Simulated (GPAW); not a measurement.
Two runs on GaS (R-3m).

Symmetry: R-3m, No. 166, trigonal system. The conventional cell has a = 3.604 Å, b = 3.604 Å, c = 23.968 Å, α = 90.00°, β = 90.00°, γ = 120.00°. Nearest to Ga lie 3 S at 2.34 Å and 1 Ga at 2.44 Å. Nearest to S lie 3 Ga at 2.34 Å. Farther neighbours and most contacts between anions are not listed.

```
Ga S
1.0
     1.80182    1.04028    7.98931
    -1.80182    1.04028    7.98931
     0.00000   -2.08057    7.98931
Ga S
2 2
Direct
  0.94918 0.94918 0.94918
  0.05082 0.05082 0.05082
  0.23805 0.23805 0.23805
  0.76195 0.76195 0.76195
```

The cell and positions are those that the Materials Project relaxed with its own functionals (PBE, PBE+U or r2SCAN), kept fixed.

The first (GPAW, G0W0 on LDA, PAW, 4×4×4 mesh, 140 bands, screening to 78 eV, Godby-Needs plasmon pole) moved the gap on the mesh from 1.46 eV to 2.92 eV.

What gap does the second give (GPAW, one-shot Hartree-Fock on LDA, PAW, 4×4×4 mesh, static)?

7.88 eV, that is +4.97 eV from the first. Without screening, exchange opens the gap far too much.

Measured cost of this study's runs, whether or not they are used above (GPAW, GaS, 4 atoms, cutoff 450 eV), all on 4 MPI ranks of Arm Neoverse V1, shared host:

| run | level | k-mesh | bands | screening cutoff | frequencies | wall time |
| --- | --- | --- | --- | --- | --- | --- |
| SCF | LDA | 8×8×8 | – | – | – | 44 s |
| states at fixed density | LDA | 4×4×4 | 312 | – | – | 55 s |
| G0W0 | LDA | 4×4×4 | 140 | 78 eV | plasmon pole | 4.2 min |
| hybrid levels | Hartree-Fock on LDA | 4×4×4 | – | – | – | 4.9 s |

Each time is that of one step. Some steps read the files of earlier runs, which need not all be listed here.

[Paths, hosts, dates, memory and timing lines, banners, echoed tables and standing remarks are left out of the program output.]

[Logs are printed without paths, hosts, clocks, repeated set-up lines and the standing remarks that a program may print on its own settings, such as how far it seeks lower states.]

[Runs of the session that timed out or met a known fault of the program may be left out.]

[Hosts, paths, dates, database ids (printed as entryN), source tags and the programs' standing remarks are cut or masked in the printed files.]
